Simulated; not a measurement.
# C_O in ZnO (P6_3mc), charge −2, part 2 of 2

Wanted: the geometry of C_O at charge −2 in ZnO (P6_3mc), and the states that it brings. We take a cell of 72 host atoms with 1 O taken out and 1 C put in.

Plane-wave PAW DFT, PBE; relaxation and single points of a defect supercell at fixed charge in a uniform background.

So far: The structure; Relaxation, PBE.

## (3) Single point on the relaxed structure

Level of this step: plane-wave PAW DFT, PBE; single point of a charged defect supercell on the structure relaxed with PBE; PAW set soft_1.

The relaxed structure is kept and the sampling changed to a 2×2×2 shifted mesh. This run also reports how far each state near the gap is spread, and the spin density at the nuclei.

The sampling is now a 2×2×2 shifted mesh.

The input, qm2_M2.point/input.yaml:

```yaml
crystal:
  checkpoint: "../qm2_M2.relax_smeared.run"
  host: checkpoint
total_charge: -2
basis:
  ecutwfc: 420
  xc_grid: 2
hamiltonian:
  xc: pbe
  pseudopotentials: { kind: paw, paw: { folder: soft_1 } }
kpoints:
  mp_grid: { grid: [2, 2, 2], shift: [0.5, 0.5, 0.5] }
magnetization:
  spin_polarized: true
  initial_magnetization: 2
  spin_locking: { lock_magnetization: hard }
scf:
  occupations: { method: fermi_dirac, width: 0.01 }
  max_iter: 60
output:
  forces: true
  eigenvalues: true
  charged_corrections:
    epsilon: [5.21, 5.21, 5.27]
    static_epsilon: [10.46, 10.46, 11.47]
    defect_position: [0.555556, 0.444444, 0.440271]
  eigenstates: { localisation: true }
  populations: true
  efg: {}
  band_densities: [{ bands: [v1, v1] }, { bands: [c1, c1] }]
  write_density: true
  write_potential: true
  volumetric_format: npy
checkpoint:
  read: "../qm2_M2.relax_smeared.run"
  write: "../qm2_M2.point.run"
  compress: false
  write_wavefunctions: false
  write_every: 100000
```

Started as:

```bash
> dft run input.yaml --threads 4 --pin off --max-ram 7536MiB --backend cpu --events-out ev --progress --plain --runs-dir out
```

Numbers of over 12 decimals in the logs are rounded to 6 here.

What it wrote:

```text
[...]
crystal.checkpoint: the structure is that of <dir>, a `relax` run, at its step 7: its result, under pbe at a charge of -2 e; 72 atoms read, 0 with a starting moment; crystal.structure_sha256 for this input is
[...]
Crystal: 72 atoms, lattice volume = 887.815 Å³
Basis set: ecut = 420 eV, 17399 PW (Γ), exchange–correlation on 144×144×144 points (8 copies of the dense FFT grid, shifted against one another)
Bands: 397, of which v1, the nominal top of the filled ones, is band 324 counted from 1 (323 counted from 0)
Symmetry: 1 space group operations
[...]
k-points: 4 of 8 (time reversal used)
[...]
Stability of the state it starts from, as read at its close in the collinear treatment: not read negative (Ritz values of 1 − χ₀K, real part plus size of imaginary part, from 0.75 to 1.2, by its mixing steps under no symmetry); [...]
Starting moments: Σ|m| = 2 μB on 72 of 72 sites; this step starts from the density that it was given
[...]
iter 1 solved again at ethr=2.27e-4 eV; its pass at ethr=3.10e-3 eV (dr2=1.47e0 eV) is discarded
SCF iter   1: F=—  HF=-139589.182110 eV  |F-HF|=—  |Δ(HF+E_count)|=         —  Δρ=6.42e-3 (↑1.10e-3 ↓6.42e-3)  dr2=1.48e0  dr2_m=8.66e-2  M=2.000 μB ∫|m|=2.061 μB  β_m=0.30  ethr=2.27e-4  ⟨swp⟩=3.0  Hψ=18159  notcnv=0
[...]
spin=Collinear: Resta preconditioning applied to the charge; magnetization (m = ρ↑ − ρ↓) channel mixes plain (no charge-response kernel on spin).
SCF iter   2: F=—  HF=-139589.054001 eV  |F-HF|=—  |Δ(HF+E_count)|=   1.28e-1  Δρ=3.86e-3 (↑1.37e-3 ↓3.86e-3)  dr2=5.65e-1  dr2_m=4.45e-2  M=2.000 μB ∫|m|=2.047 μB  β_m=0.50  ethr=2.27e-4  ⟨swp⟩=2.9  Hψ=6093  notcnv=0
[...]
SCF iter  14: F=-139588.973912 eV  HF=-139588.973912 eV  |F-HF|=9.72e-9  |Δ(HF+E_count)|=   1.13e-8  Δρ=9.90e-7 (↑7.66e-7 ↓9.90e-7)  dr2=2.34e-8  dr2_m=4.85e-10  M=2.000 μB ∫|m|=2.020 μB  ethr=8.07e-12  ⟨swp⟩=8.0  Hψ=18163  notcnv=0
SCF 1 converged in 14 iterations: F = -139588.973912 eV  dr2 = 2.34e-8
[...]
SCF converged after 14 iterations
[...]
Magnetization: 2.0000 μB (325.0000 up, 323.0000 down)
Absolute magnetization: 2.0273 μB (∫|ρ↑−ρ↓|, with the PAW one-centre terms)
[...]
Per-site moments (μB) at R_I (Å): [(0.00216248, 0.821407), (0.00240142, 0.823840), (0.00770144, 0.824226), [... 69 left out ...]
Free energy (F): -139588.973912 eV
[...]
Internal energy: -139588.973479 eV  (E = F + TS)
E sigma→0 (E₀):  -139588.973696 eV
Entropy (-TS):   -0.000433 eV (-0.006 meV/atom)
Fermi energy:    8.481170 (↑ 9.227375, ↓ 8.039140) eV
[...]
--- Forces (eV/Å), atoms counted from 1 ---
  atom   1  Zn     0.06357888     0.06495066     0.18437842
  atom   2  Zn     0.01725491     0.00773193     0.01626634
  [... 9 atoms left out ...]
  atom  12  O     -0.38322234    -0.06761453    -0.04421084
  [... 17 atoms left out ...]
  atom  30  Zn    -0.05049771     0.78902747    -0.30634270
  atom  31  O      0.01110359    -0.18247240     0.43154103
  [... 1 atom left out ...]
  atom  33  Zn     0.03880499     0.09044323     0.48917438
  [... 2 atoms left out ...]
  atom  36  C      0.00432053    -0.04990035     0.39351416
  atom  37  Zn    -0.01002950    -0.02824905    -0.28439227
  atom  38  Zn     0.52776834    -0.43029169    -0.38446839
  [... 5 atoms left out ...]
  atom  44  O     -0.09254536     0.31500602    -0.01923524
  [... 15 atoms left out ...]
  atom  60  O      0.37971675    -0.06848659    -0.02619428
  [... 1 atom left out ...]
  atom  62  Zn    -0.53437542    -0.37470761    -0.47071595
  [... 10 atoms left out ...]
  max |Σ_I F_I| component: 3.88e-5 eV/Å
--- PAW observables at the nuclei: V_zz in 10²¹ V/m², potentials from the cell's mean, atoms counted from 1 ---
  [... 22 lines on atoms farther from the defect left out ...]
  atom  12  O  V_zz =    +0.318205   η = 0.3704   by run symmetry: allowed
            electrostatic potential = -623.583633 V   contact ρ = 2161.627781 e/Å³   contact ρ_s (e/Å³): all electrons +0.238796, valence +0.285481
  [... 34 lines on atoms farther from the defect left out ...]
  atom  30  Zn V_zz =    +0.424584   η = 0.3820   by run symmetry: allowed
[...]
atom  31  O  V_zz =    -0.440448   η = 0.3306   by run symmetry: allowed
[...]
atom  33  Zn V_zz =    -5.502827   η = 0.2626   by run symmetry: allowed
[...]
atom  36  C  V_zz =    -2.318967   η = 0.4416   by run symmetry: allowed
[...]
atom  37  Zn V_zz =    +0.521776   η = 0.5768   by run symmetry: allowed
[...]
atom  38  Zn V_zz =    -1.906923   η = 0.9251   by run symmetry: allowed
[...]
atom  44  O  V_zz =    -0.349212   η = 0.8938   by run symmetry: allowed
[...]
atom  60  O  V_zz =    +0.311516   η = 0.6779   by run symmetry: allowed
[...]
atom  62  Zn V_zz =    -2.194870   η = 0.8635   by run symmetry: allowed
[...]
F Makov-Payne    = n/a  (the rows are of the electrons' constant alone; dft place-levels tells what screens the charge)
[...]
--- Band table (eV; the first three rows and the last of 8) ---
[...]
[... further k-points left out ...]
--- Löwdin populations: 72 sites ---
  site symbol       q [e]    m [muB]
     0     Zn     10.5857     0.0114
     1     Zn     10.5909     0.0177
  [... 9 atoms left out ...]
    11      O      7.2725     0.0378
  [... 17 atoms left out ...]
    29     Zn     10.5958     0.0295
    30      O      7.2771     0.0318
  [... 1 atom left out ...]
    32     Zn     10.6143     0.0128
  [... 2 atoms left out ...]
    35      C      5.6736     0.8621
    36     Zn     10.5867     0.0101
    37     Zn     10.6051     0.0226
  [... 5 atoms left out ...]
    43      O      7.2750     0.0376
  [... 15 atoms left out ...]
    59      O      7.2726     0.0376
  [... 1 atom left out ...]
    61     Zn     10.6050     0.0221
  [... 10 atoms left out ...]
  spilling = 0.009586 (of n_electrons = 648.000000)
--- Band densities, each state counted as filled ---
  window                                       electrons  max residual (eV)  cut levels
  bands: [v1, v1]                    1.000000 + 1.000000             4.9e-4           0
  bands: [c1, c1]                    1.000000 + 1.000000             3.1e-4           0
```

Wall time 5.9 min (4 threads of Arm Neoverse V2, shared host); peak memory 4.6 GiB.

Under PBE at a 2×2×2 shifted mesh the largest force component on this structure is 0.79 eV/Å, so it isn't at rest in these settings.

From eigenstates.tsv, first k-point; energies on the run's zero. The participation number counts the atoms that a state is spread over, of 72; bands count from 0.

| spin | band | energy (eV) | occupation | participation | largest share on | share |
| --- | --- | --- | --- | --- | --- | --- |
| down | 317 | 6.238 | 1.00 | 53.3 | O15 | 0.04 |
| down | 318 | 6.258 | 1.00 | 50.5 | O35 | 0.04 |
| down | 319 | 6.351 | 1.00 | 56.5 | O68 | 0.03 |
| down | 320 | 6.408 | 1.00 | 56.4 | O68 | 0.03 |
| down | 321 | 7.677 | 1.00 | 6.1 | C36 | 0.37 |
| down | 322 | 7.950 | 1.00 | 5.6 | C36 | 0.39 |
| down | 323 | 8.088 | 0.01 | 5.3 | C36 | 0.40 |
| down | 324 | 8.950 | 0.00 | 62.8 | C36 | 0.05 |
| down | 325 | 9.679 | 0.00 | 58.3 | C36 | 0.03 |
| down | 326 | 9.812 | 0.00 | 55.7 | O40 | 0.03 |
| down | 327 | 10.007 | 0.00 | 66.4 | C36 | 0.03 |
| up | 319 | 6.330 | 1.00 | 56.2 | O68 | 0.03 |
| up | 320 | 6.383 | 1.00 | 56.5 | O51 | 0.03 |
| up | 321 | 7.351 | 1.00 | 5.5 | C36 | 0.39 |
| up | 322 | 7.509 | 1.00 | 5.4 | C36 | 0.40 |
| up | 323 | 7.561 | 1.00 | 5.3 | C36 | 0.39 |
| up | 324 | 8.874 | 1.00 | 67.4 | C36 | 0.03 |
| up | 325 | 9.614 | 0.00 | 58.9 | Zn10 | 0.03 |
| up | 326 | 9.747 | 0.00 | 56.7 | O40 | 0.03 |
| up | 327 | 9.947 | 0.00 | 67.0 | O52 | 0.02 |
| up | 328 | 10.465 | 0.00 | 56.4 | O11 | 0.03 |
| up | 329 | 10.687 | 0.00 | 59.2 | C36 | 0.03 |

Under PBE at the first k-point of a 2×2×2 shifted mesh, the highest filled state is spin up, spread over 67 of 72 atoms, and the lowest empty one, 0.79 eV below it, is spin down, spread over 5 of 72 atoms.

Valence electrons by atom (Löwdin), nearest atoms first, with the excess over far atoms of the same element, which can also hold differences between inequivalent host sites (the log counts sites from 0):

| atom | distance from the centre (Å) | electrons | excess |
| --- | --- | --- | --- |
| C36 | 0.06 | 5.674 | - |
| Zn38 | 2.00 | 10.605 | 0.017 |
| Zn62 | 2.01 | 10.605 | 0.017 |
| Zn33 | 2.02 | 10.614 | 0.026 |
| Zn30 | 2.02 | 10.596 | 0.008 |
| O31 | 3.24 | 7.277 | -0.008 |
| Zn37 | 3.25 | 10.587 | -0.001 |
| O12 | 3.26 | 7.272 | -0.013 |

The largest moments in the atoms' spheres: C36 0.43, Zn30 0.05, Zn62 0.04, Zn38 0.04, O4 0.04, O68 0.04 μB.

Isotropic hyperfine couplings from the contact spin densities (Fermi contact term with core polarisation, no dipolar part), the largest:

| atom | isotope | distance from the centre (Å) | contact spin density (e/Å³) | A (MHz) |
| --- | --- | --- | --- | --- |
| Zn30 | 67Zn | 2.02 | 1.56 | 32.4 |
| C36 | 13C | 0.06 | 0.382 | 31.8 |
| Zn38 | 67Zn | 2.00 | 0.969 | 20.1 |
| O56 | 17O | 7.76 | 0.441 | -19.8 |
| Zn62 | 67Zn | 2.01 | 0.904 | 18.8 |
| O24 | 17O | 7.76 | 0.416 | -18.7 |
| O8 | 17O | 6.22 | 0.395 | -17.7 |
| O72 | 17O | 6.23 | 0.379 | -17.0 |
| O32 | 17O | 6.22 | 0.375 | -16.8 |
| O71 | 17O | 4.62 | 0.372 | -16.7 |

Spin density in the ac plane at fractional y = 0.444, through the centre, with atoms of Zn and O and C within 0.45 Å of it.

Ten even steps from '_' (0.00 e/Å³) to '@' (0.27 e/Å³), each cell a mean:
```
________________________________________________________
________________________________________________________
________________________________________________________
________________________________________________________
________________________________________________________
________________________________________________________
________________________________________________________
________________________________________________________
________________________________________________________
________________________________________________________
________________________________________________________
____________________________..........__________________
__________......________..::++++**++::__________....____
__________....::________..==@@@@@@##--..______..::....__
__________________________::==----::..__________________
________________________________________________________
________________________________________________________
______________________________--::______________________
______________________________::..______________________
________________________________________________________
________________________________________________________
________________________________________________________
________________________________________________________
________________________________________________________
```
Columns run along a (9.8 Å), rows up along c (10.6 Å). Atoms in or near the plane, at fractional coordinates: Zn at (0.23, 0.25), O at (0.23, 0.44), Zn at (0.22, 0.75), O at (0.22, 0.94), Zn at (0.55, 0.25), C at (0.56, 0.44), Zn at (0.56, 0.75), O at (0.56, 0.94), Zn at (0.89, 0.25), O at (0.89, 0.44), Zn at (0.89, 0.75), O at (0.89, 0.94).

Valence density in the ac plane at fractional y = 0.444, through the centre, with atoms of Zn and O and C within 0.45 Å of it. It is the smooth field of the valence electrons, not physical close to the nuclei.

Ten steps, logarithmic in the rise over the least value, from '_' (0 e/Å³) to '@' (29 e/Å³), each cell a mean:
```
........--++**++--........::==**++--..........--++**==::
..____..--****++--..____..::++****==..______..==****++::
________::--==--::________..--====--..______..::====--..
________..::::::..__________..::::..__________..::::..__
________::==++==::________..--====::__________::++++--..
..____..--%%@@##--..____..::**@@%%==..______..==@@@@**::
........::**%%**::........::++%%%%==..........--##%%++::
..........::::::............::----..............::::::..
________________________________________________________
________________________________________________________
________________________________________________________
..........::--::..............::::............::----::..
........::++**++--........::------::..........==****==::
______..--++****--..____..::--------..______..==****++::
________..--==--::________..::----::..______..::====--..
________....::::..________..::::::..__________..::::..__
________..==++==::________..--++++::..______..::++++--..
______..--##@@%%--..______::**@@%%==..______..++@@@@**::
........::**%%**--........::++%%##==..........==##%%++::
..........::::::..............::::..............::::....
______________________..________________..______________
________________________________________________________
________________________________________________________
..........::--::..............::::..............::--::..
```
Columns run along a (9.8 Å), rows up along c (10.6 Å). Atoms in or near the plane, at fractional coordinates: Zn at (0.23, 0.25), O at (0.23, 0.44), Zn at (0.22, 0.75), O at (0.22, 0.94), Zn at (0.55, 0.25), C at (0.56, 0.44), Zn at (0.56, 0.75), O at (0.56, 0.94), Zn at (0.89, 0.25), O at (0.89, 0.44), Zn at (0.89, 0.75), O at (0.89, 0.94).

Electrostatic potential energy in the ac plane at fractional y = 0.444, through the centre, with atoms of Zn and O and C within 0.45 Å of it. With pseudopotentials it is smooth inside the atoms' cores, unlike the true potential.

Values in eV, 13 rows by 16 columns, each cell a mean:
```
  7   6  -2 -33 -16   7   5   7 -25 -27   5   5   7 -12 -34  -5
 10  10   7  -8   1  10  10  10  -5  -6   9  10  10   3  -8   6
  9   9  -8 -36 -22   7  10   4 -26 -29   1  10   8 -18 -37 -12
  9   9 -13 -44 -29   5  10   0 -40 -43  -4  10   7 -25 -45 -18
 11  11   9   3   6  10  11  10   4   3   9  11  10   7   3   8
  8   8  10  11  11   9   8  10  11  11  10   8   9  11  11  10
  5   3   5 -14  -4   8   4   7  -8 -10   7   4   7  -2 -15   4
 10   9   3 -26 -13  10  10   8 -28 -31   6  10  10  -9 -27   0
 10  11   6  -8  -2  10  11   9  -5  -6   8  11  10   0  -9   4
  9   9 -14 -50 -38   3  10  -1 -45 -47  -5  10   5 -34 -52 -20
 10  10   1 -19 -11   8  10   6 -16 -17   5  10   9  -8 -20  -1
 10  10  10  10  10  10  10  10  10  10  10  10  10  10  10  10
  5   4   9   6   9   7   3   8   9   8   8   3   6   9   6   9
```
Columns run along a (9.8 Å; values clipped at the 3rd and 97th percentile), rows up along c (10.6 Å). Atoms in or near the plane, at fractional coordinates: Zn at (0.23, 0.25), O at (0.23, 0.44), Zn at (0.22, 0.75), O at (0.22, 0.94), Zn at (0.55, 0.25), C at (0.56, 0.44), Zn at (0.56, 0.75), O at (0.56, 0.94), Zn at (0.89, 0.25), O at (0.89, 0.44), Zn at (0.89, 0.75), O at (0.89, 0.94).

From the caveats of place-levels on the PBE run of this state at a 2×2×2 shifted mesh, each cut to its opening words:

- charge −2 (2 μB): it parts from the run at its places by a charge that spreads by about 1.9 Å along one vector (1.5 Å or more is wide), by the spins about the atoms, where the [...]
- charge −2 (2 μB): the host's ions (past the first shell or, of a walk that freed a part, those that it held) aren't shown at rest: they stand up to 0.108 Å off their sites, 0.38 [...]
- charge −2 (2 μB): its displacements don't fall off away from the defect: farther atoms stand 0.016 Å off the host's places
- charge −2 (2 μB): its moments are held at its close (magnetization.spin_locking), by a field of 0.418 eV a Bohr magneton, and its energy and levels are of the state that this [...]

## (4) What came out

```
charge                                                                 : −2
total moment                                                           : 2.00 μB, locked in the input
energy over the lowest state of this charge, uncorrected               : 0.76 eV
energy gained in the first finished relaxation of this state as set up : 0.39 eV, from the randomly displaced start
largest displacement from the ideal sites                              : 0.11 Å
neighbours of C36                                                      : Zn 1.96, Zn 2.02, Zn 2.02, Zn 2.05, O 3.24, O 3.24, O 3.26, O 3.26, O 3.28, O 3.28, O 3.29, O 3.30, O 3.30 Å
move of C36 off its site                                               : 0.05 Å
highest filled state at the first k-point                              : spin up, spread over 67 of 72 atoms
lowest empty state at the first k-point                                : 0.79 eV below it, spin down, spread over 5 of 72 atoms
```

At charge −2 the cell relaxes by 0.39 eV from its start (a figure that depends in part on that start) in its first finished relaxation; after the last one (PBE) atoms stand up to 0.11 Å from the ideal sites; at the first k-point the highest filled state is spread over 67 of 72 atoms and the lowest empty one lies 0.79 eV below it. place-levels (PBE) holds charge −2 at 0 μB (lowest) and 2 μB (0.65 eV over the lowest). Another run of this charge, with another spin or start, lies 0.76 eV lower under PBE at a 2×2×2 shifted mesh, so this is not the ground state. The energy fell by 0.390 eV from the randomly displaced start; against the sites as typed, O27 ends farthest off, by 0.11 Å, once the mean shift is taken out. Limits: PBE makes the gap too small and tends to spread out bound carriers; force components of up to 0.79 eV/Å remain in a run at the final settings.

[Logs are printed without paths, hosts, clocks, repeated set-up lines and the standing remarks that a program may print on its own settings, such as how far it seeks lower states.]

[Hosts, paths, dates, database ids (printed as entryN), source tags and the programs' standing remarks are cut or masked in the printed files.]

[A defect's name tells the site on which it was built; relaxed atoms can leave that site.]

[For some hosts the program warned that the k-mesh of the response run may be too coarse for force constants and the static dielectric constant; such warnings are not shown here.]
